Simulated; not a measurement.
# The self-interstitial N_i (6-fold void) in GaN (P6_3mc) at charge −1, part 2 of 2

One charge state (−1) of a self-interstitial in GaN (P6_3mc), run in a cell of 72 host atoms with 1 N put in.

Plane-wave PAW DFT, r2SCAN; relaxation and single points of a defect supercell at fixed charge in a uniform background.

So far: The starting structure; Relaxing the atoms, r2SCAN.

## (3) Levels and charges at this geometry

Level of this step: plane-wave PAW DFT, r2SCAN; single point of a charged defect supercell on the structure relaxed with r2SCAN; PAW set soft_1.

Defect states can disperse in a cell of this size, so the energy is taken again at a 2×2×2 shifted mesh, on the relaxed structure. This run also reports how far each state near the gap is spread, and the spin density at the nuclei.

The sampling is now a 2×2×2 shifted mesh.

File qm1_M2.point/input.yaml:

```yaml
crystal:
  checkpoint: "../qm1_M2.relax.run"
  host: checkpoint
total_charge: -1
basis:
  ecutwfc: 500
  xc_grid: 2
hamiltonian:
  xc: r2scan
  pseudopotentials: { kind: paw, paw: { folder: soft_1 } }
kpoints:
  mp_grid: { grid: [2, 2, 2], shift: [0.5, 0.5, 0.5] }
magnetization:
  spin_polarized: true
  initial_magnetization: 2
  spin_locking: { lock_magnetization: hard }
scf:
  occupations: { method: fermi_dirac, width: 0.01 }
  max_iter: 60
output:
  forces: true
  eigenvalues: true
  charged_corrections:
    epsilon: [5.83, 5.83, 6.02]
    static_epsilon: [10.1, 10.1, 11.19]
    defect_position: [0.72109, 0.775513, 0.34375]
  eigenstates: { localisation: true }
  populations: true
  efg: {}
  band_densities: [{ bands: [v1, v1] }, { bands: [c1, c1] }]
  write_density: true
  write_potential: true
  volumetric_format: npy
checkpoint:
  read: "../qm1_M2.relax.run"
  write: "../qm1_M2.point.run"
  compress: false
  write_wavefunctions: false
  write_every: 100000
```

On the command line:

```sh
$ dft run input.yaml --threads 6 --pin off --max-ram 37683MiB --backend cuda --events-out ev --progress --plain --runs-dir out
```

Numbers of over 12 decimals in the logs are rounded to 6 here.

The program printed:

```text
[...]
crystal.checkpoint: the structure is that of <dir>, a `relax` run, at its step 15: its result, under r2scan at a charge of -1 e; 73 atoms read, 0 with a starting moment; crystal.structure_sha256 for this input is
[...]
concurrent solve slots: 4 of 6 are kept, ahead of what memory takes: no pass of the eigensolver takes more rounds on 4
[...]
GPU FFT provider: cuFFT
GPU libraries: cuBLAS 13.8.2, cuFFT 12.4.0, cuSOLVER 12.3.4
Crystal: 73 atoms, lattice volume = 818.845 Å³
Basis set: ecut = 500 eV, 20899 PW (Γ), exchange–correlation on 144×144×160 points (8 copies of the dense FFT grid, shifted against one another)
Bands: 401, of which v1, the nominal top of the filled ones, is band 327 counted from 1 (326 counted from 0)
Symmetry: 1 space group operations
[...]
k-points: 4 of 8 (time reversal used)
[...]
Stability of the state it starts from, as read at its close in the collinear treatment: not read, because the mixer in use, unlike msr1, does not test its closes by its own steps (another_mixer); its run was given moments
Starting moments: Σ|m| = 2 μB on 73 of 73 sites; this step starts from the density that it was given
[...]
GPU buffer pool allocated for 414720 grid points (all kernels)
[...]
SCF iter  10: F=-150716.126058 eV  HF=-150716.126058 eV  |F-HF|=4.57e-9  |Δ(HF+E_count)|=   1.17e-7  Δρ=2.24e-6 (↑2.10e-6 ↓2.24e-6)  dr2=7.25e-8  dr2_τ=7.05e-10  dr2_m=1.98e-9  M=2.000 μB ∫|m|=2.269 μB  ethr=1.53e-11  ⟨swp⟩=5.2  Hψ=17109  notcnv=0
SCF 1 converged in 10 iterations: F = -150716.126058 eV  dr2 = 7.25e-8
[...]
this state was not tested for a lower state beside it, because the mixer in use, unlike msr1, does not test its closes by its own steps (another_mixer; see scf.mixing.algorithm and scf.lower_state_search)
SCF converged after 10 iterations
Magnetization: 2.0000 μB (328.0000 up, 326.0000 down)
Absolute magnetization: 2.2723 μB (∫|ρ↑−ρ↓|, with the PAW one-centre terms)
[...]
Per-site moments (μB) at R_I (Å): [(-0.000159145, 0.801791), (-8.035023427944929e-5, 0.799718), (0.00558842, 0.796856), [... 70 left out ...]
Free energy (F): -150716.126058 eV
[...]
Internal energy: -150716.126058 eV  (E = F + TS)
E sigma→0 (E₀):  -150716.126058 eV
Fermi energy:    11.295318 (↑ 11.625125, ↓ 11.295318) eV
[...]
--- Forces (eV/Å), atoms counted from 1 ---
  atom   1  Ga    -0.01722526     0.01455782     0.01298549
  atom   2  Ga     0.02071381    -0.00566226    -0.00176653
  [... 30 atoms left out ...]
  atom  33  Ga     0.07129555    -0.03899729     0.03345926
  atom  34  Ga     0.00687287    -0.01380884     0.01892596
  [... 6 atoms left out ...]
  atom  41  Ga     0.08514986     0.03618694     0.02995012
  [... 1 atom left out ...]
  atom  43  N     -0.02907129     0.01272498     0.06079865
  [... 14 atoms left out ...]
  atom  58  Ga    -0.03789891    -0.03543553    -0.03885217
  [... 6 atoms left out ...]
  atom  65  Ga     0.01063057     0.03958392    -0.10016404
  atom  66  Ga    -0.02957604     0.01885149     0.02124375
  atom  67  N     -0.10736077    -0.09086695    -0.05283304
  atom  68  N      0.01537461     0.06134274    -0.02196912
  [... 4 atoms left out ...]
  atom  73  N     -0.10424301     0.04193729     0.02893978
  max |Σ_I F_I| component: 5.40e-3 eV/Å
--- PAW observables at the nuclei: V_zz in 10²¹ V/m², potentials from the cell's mean, atoms counted from 1 ---
  [... 64 lines on atoms farther from the defect left out ...]
  atom  33  Ga V_zz =   -10.491295   η = 0.2099   by run symmetry: allowed
            electrostatic potential = -4135.627771 V   contact ρ = 191341.600995 e/Å³   contact ρ_s (e/Å³): all electrons -1.127036, valence -1.108738
  atom  34  Ga V_zz =    -3.398702   η = 0.5869   by run symmetry: allowed
[...]
atom  41  Ga V_zz =    -5.707901   η = 0.7554   by run symmetry: allowed
[...]
atom  43  N  V_zz =    -0.370693   η = 0.9514   by run symmetry: allowed
[...]
atom  58  Ga V_zz =    -3.242389   η = 0.6924   by run symmetry: allowed
[...]
atom  65  Ga V_zz =    -7.830999   η = 0.5221   by run symmetry: allowed
[...]
atom  66  Ga V_zz =    -2.571364   η = 0.6864   by run symmetry: allowed
[...]
atom  67  N  V_zz =    -0.616831   η = 0.5080   by run symmetry: allowed
[...]
atom  68  N  V_zz =    -2.787986   η = 0.0884   by run symmetry: allowed
[...]
atom  73  N  V_zz =   -10.130487   η = 0.0568   by run symmetry: allowed
[...]
F Makov-Payne    = n/a  (the rows are of the electrons' constant alone; dft place-levels tells what screens the charge)
[...]
--- Band table (eV; the first three rows and the last of 8) ---
[...]
[... further k-points left out ...]
--- Löwdin populations: 73 sites ---
  site symbol       q [e]    m [muB]
     0     Ga     12.1551    -0.0008
     1     Ga     12.1572    -0.0004
  [... 30 atoms left out ...]
    32     Ga     12.1482    -0.0364
    33     Ga     12.1537    -0.0104
  [... 6 atoms left out ...]
    40     Ga     12.1455    -0.0322
  [... 1 atom left out ...]
    42      N      5.7886     0.1386
  [... 14 atoms left out ...]
    57     Ga     12.1539    -0.0113
  [... 6 atoms left out ...]
    64     Ga     12.1454    -0.0350
    65     Ga     12.1546    -0.0136
    66      N      5.7929     0.1335
    67      N      5.8363     0.0244
  [... 4 atoms left out ...]
    72      N      5.4980     1.3314
  spilling = 0.001806 (of n_electrons = 654.000000)
--- Band densities, each state counted as filled ---
  window                                       electrons  max residual (eV)  cut levels
  bands: [v1, v1]                    1.000000 + 1.000000             7.4e-5           0
  bands: [c1, c1]                    1.000000 + 1.000000             8.0e-5           0
```

Wall time 25 s (1 × NVIDIA H100 80GB HBM3 with 6 threads of AMD EPYC 7R13 (Zen 3), shared host); peak memory 2.8 GiB.

The column dr2 measures how far the density is from self-consistency, as an energy; F and HF (Harris–Foulkes) agree once it is small.

Under r2SCAN at a 2×2×2 shifted mesh the largest force component on this structure is 0.11 eV/Å, so it isn't at rest in these settings.

From eigenstates.tsv, first k-point; energies on the run's zero. The participation number counts the atoms that a state is spread over, of 73; bands count from 0.

```csv
spin,band,energy (eV),occupation,participation,largest share on,share
down,320,8.983,1.00,42.3,N60,0.06
down,321,9.026,1.00,45.6,N60,0.04
down,322,9.059,1.00,40.5,N67,0.05
down,323,9.262,1.00,44.7,N35,0.05
down,324,9.308,1.00,41.9,N36,0.05
down,325,10.793,1.00,5.0,N73,0.40
down,326,11.826,0.00,4.6,N73,0.44
down,327,12.371,0.00,3.4,N73,0.53
down,328,13.486,0.00,69.2,N51,0.02
down,329,14.252,0.00,60.4,N59,0.03
down,330,14.305,0.00,61.3,N72,0.03
up,322,9.019,1.00,41.7,N35,0.05
up,323,9.214,1.00,46.2,N35,0.04
up,324,9.264,1.00,45.5,N36,0.04
up,325,10.037,1.00,6.0,N73,0.35
up,326,10.114,1.00,5.4,N73,0.38
up,327,10.352,1.00,5.4,N73,0.37
up,328,13.455,0.00,68.9,N51,0.02
up,329,14.234,0.00,59.8,N59,0.03
up,330,14.277,0.00,61.0,N72,0.03
up,331,14.525,0.00,58.8,Ga5,0.03
up,332,14.573,0.00,67.5,Ga14,0.02
```

Under r2SCAN at the first k-point of a 2×2×2 shifted mesh, the highest filled state is spin down, spread over 5 of 73 atoms, and the lowest empty one, 1.03 eV above it, is spin down, spread over 5 of 73 atoms.

Löwdin populations of the atoms near the centre, and their excess over far atoms of the same element, which can also hold differences between inequivalent host sites (the log counts sites from 0):

```
atom  distance from the centre (Å)  electrons  excess
 N73                          0.96      5.498  -0.330
Ga65                          1.82     12.145  -0.012
Ga41                          1.83     12.146  -0.012
Ga66                          1.85     12.155  -0.003
 N43                          1.95      5.789  -0.039
 N67                          1.99      5.793  -0.035
 N68                          2.07      5.836   0.008
Ga33                          2.87     12.148  -0.009
```

The largest moments in the atoms' spheres: N73 1.01, N60 0.15, N36 0.13, N43 0.11, N67 0.11, N68 0.02 μB.

Contact couplings A = (2/3) μ0 ge μB gN μN ρs / (2S h), for each element's most abundant magnetic isotope:

```
atom  isotope  distance from the centre (Å)  contact spin density (e/Å³)  A (MHz)
Ga41     69Ga                          1.83                        -1.40   -111.6
Ga65     69Ga                          1.82                        -1.33   -106.4
Ga33     69Ga                          2.87                        -1.13    -89.8
Ga42     69Ga                          3.72                        0.866     69.0
Ga18     69Ga                          3.75                        0.768     61.2
 N73      14N                          0.96                         1.03     24.6
 N60      14N                          3.01                         1.01     24.2
 N43      14N                          1.95                        0.888     21.3
Ga66     69Ga                          1.85                       -0.258    -20.6
 N36      14N                          3.02                        0.829     19.8
```

Spin density in the ac plane at fractional y = 0.776, through the centre, with atoms of Ga and N within 0.45 Å of it.

Ten even steps from '0' (-0.01 e/Å³) to '9' (0.26 e/Å³), each cell a mean:
```
000000000000000000000000000
000000000000000000000000000
000000000000000000000000000
000000000000000000000000000
000000000000000000000000000
000000000000000000000000000
000000000000000000000000000
000000000000000000000000000
000000000000000000000000000
000000000000000000000000000
000000000000000000000000000
000000000000011000000000011
000000000000012220000013221
000000000000003950000018710
000000000000002410011002310
000000000000000000111000000
000000000000000000000000000
000000000000001200000001100
000000000000000100000000000
000000000000000000000000000
000000000000000000000000000
000000000000000000000000000
000000000000000000000000000
000000000000000000000000000
```
Columns run along a (9.5 Å), rows up along c (10.4 Å). Atoms in or near the plane, at fractional coordinates: Ga at (0.22, 0.25), N at (0.22, 0.44), Ga at (0.22, 0.75), N at (0.22, 0.94), Ga at (0.56, 0.25), N at (0.55, 0.44), Ga at (0.56, 0.75), N at (0.56, 0.94), Ga at (0.88, 0.25), N at (0.90, 0.45), Ga at (0.89, 0.75), N at (0.89, 0.94).

Valence density in the ac plane at fractional y = 0.776, through the centre, with atoms of Ga and N within 0.45 Å of it. It is the smooth field of the valence electrons, not physical close to the nuclei.

Ten steps, logarithmic in the rise over the least value, from '_' (0 e/Å³) to '@' (31 e/Å³), each cell a mean:
```
........--==++==::........--======::........--======::
..____..--++++==::..____..--++++==::..____..--++++==::
______..::--==--..______..::====--..______..::====--..
________..::::::..________..::::::..________..::::::..
________::++++--..________::==++--..________::==++--..
..__....==%%@@##::..____..==%%@@##::..____..==%%@@##::
........--##%%++::........--##%%**::........--##%%**::
..........::::..............::--::............::--::..
____________________..________________..______________
______________________________________________________
________________________________________________..____
..........::::::..........::----::............::--::..
........--==++==::......::--++++==::........--==++==--
..____..--++++==::..____..--++++==::..____..::==++==--
______..::--==--..______..::----::..________..------..
________..::::....________..::::................::..__
________::==++--..________..==++--..........::==++--..
______..==%%@@##::..____..--%%@@##::........++@@@@**..
........--##%%++::........--##%%**::........==%%%%++..
..........::::..............::--::............::::....
______________________________________________________
______________________________________________________
______________________________________________________
..........::::::............::::::..__........::::::..
```
Columns run along a (9.5 Å), rows up along c (10.4 Å). Atoms in or near the plane, at fractional coordinates: Ga at (0.22, 0.25), N at (0.22, 0.44), Ga at (0.22, 0.75), N at (0.22, 0.94), Ga at (0.56, 0.25), N at (0.55, 0.44), Ga at (0.56, 0.75), N at (0.56, 0.94), Ga at (0.88, 0.25), N at (0.90, 0.45), Ga at (0.89, 0.75), N at (0.89, 0.94).

Electrostatic potential energy in the ac plane at fractional y = 0.776, through the centre, with atoms of Ga and N within 0.45 Å of it. With pseudopotentials it is smooth inside the atoms' cores, unlike the true potential.

Values in eV, 13 rows by 16 columns, each cell a mean:
```
  7   7  -1 -30 -16   8   6   7 -23 -25   7   7   8 -12 -29  -2
 13  12   9  -8   2  12  13  11  -5  -6  11  12  12   2 -10   7
 11  11   5  24  13   7  12   6  16  18   5  12   9   9  22   6
 10  10   6  31  18   6  11   4  27  29   4  11   7  16  34   9
 12  12  10   6   8  12  12  11   6   6  11  12  12   8   5   9
  9   8  11  13  12  10   8  11  13  13  11   8   9  12  13  12
  5   4   5 -12  -2   6   3   6 -12 -10   8   2   5   0 -18  -1
 12  11   3 -26 -12  11  11   9 -19 -17  10  10  11  -2 -22  -2
 13  12   7   5   5  11  13  11   5   6   9  12  11   6   6   8
 11  10   8  40  23   6  12   4  29  37   5  11   6  24  39   7
 12  11   6  13   7  10  12   8   9  13   6  13  10   7  13   6
 12  12  12  11  12  12  12  12  12  11  12  12  13  12  11  12
  5   4  10   7  10   7   3   8  10  10  10   6   8  11   9  11
```
Columns run along a (9.5 Å; values clipped at the 3rd and 97th percentile), rows up along c (10.4 Å). Atoms in or near the plane, at fractional coordinates: Ga at (0.22, 0.25), N at (0.22, 0.44), Ga at (0.22, 0.75), N at (0.22, 0.94), Ga at (0.56, 0.25), N at (0.55, 0.44), Ga at (0.56, 0.75), N at (0.56, 0.94), Ga at (0.88, 0.25), N at (0.90, 0.45), Ga at (0.89, 0.75), N at (0.89, 0.94).

From the caveats of place-levels on the r2SCAN run of this state at a 2×2×2 shifted mesh, each cut to its opening words:

- charge −1 (2 μB): its displacements don't fall off away from the defect: farther atoms stand 0.032 Å off the host's places
- charge −1 (2 μB): flagged: stability check not made

## (4) Outcome

- charge: −1
- total moment: 2.00 μB, locked in the input
- energy over the lowest state of this charge, uncorrected: 2.46 eV
- energy gained in the first finished relaxation of this state as set up: 5.45 eV, from the start as set up
- largest displacement from the places given at the start: 0.96 Å
- neighbours of N73: Ga 1.91, Ga 1.94, Ga 1.98, N 2.33, N 2.34, N 2.37, N 2.41, N 2.42 Å
- correction by place-levels, image charge and alignment (r2SCAN): 0.09 eV
- highest filled state at the first k-point: spin down, spread over 5 of 73 atoms
- lowest empty state at the first k-point: 1.03 eV above it, spin down, spread over 5 of 73 atoms
- largest moment in an atom's sphere: 1.01 μB on N73
- largest contact hyperfine coupling: -112 MHz (69Ga, Ga41)

In words: At charge −1 the cell relaxes by 5.45 eV from its start (a figure that depends in part on that start) in its first finished relaxation; after the last one (r2SCAN) atoms stand up to 0.96 Å from the places given at the start; at the first k-point the highest filled state is spread over 5 of 73 atoms and the lowest empty one lies 1.03 eV above it. place-levels (r2SCAN) holds charge −1 at 0 μB (lowest) and 2 μB (2.45 eV over the lowest), and puts (0/−1) at 2.10 eV and (−1/−2) at 4.86 eV (no change of the lowest state) above the valence top, with a gap of 2.35 eV. Another run of this charge, with another spin or start, lies 2.46 eV lower under r2SCAN at a 2×2×2 shifted mesh, so this is not the ground state. The energy fell by 5.446 eV from the randomly displaced start; against the sites as typed, N73 ends farthest off, by 0.96 Å, once the mean shift is taken out. N73 ends 0.96 Å from where it was put, so the defect's name tells the start alone. What this leaves open: r2SCAN makes the gap too small and tends to spread out bound carriers; force components of up to 0.11 eV/Å remain in a run at the final settings.

[Logs are printed without paths, hosts, clocks, repeated set-up lines and the standing remarks that a program may print on its own settings, such as how far it seeks lower states.]

[Hosts, paths, dates, database ids (printed as entryN), source tags and the programs' standing remarks are cut or masked in the printed files.]

[A defect's name tells the site on which it was built; relaxed atoms can leave that site.]

[For some hosts the program warned that the k-mesh of the response run may be too coarse for force constants and the static dielectric constant; such warnings are not shown here.]
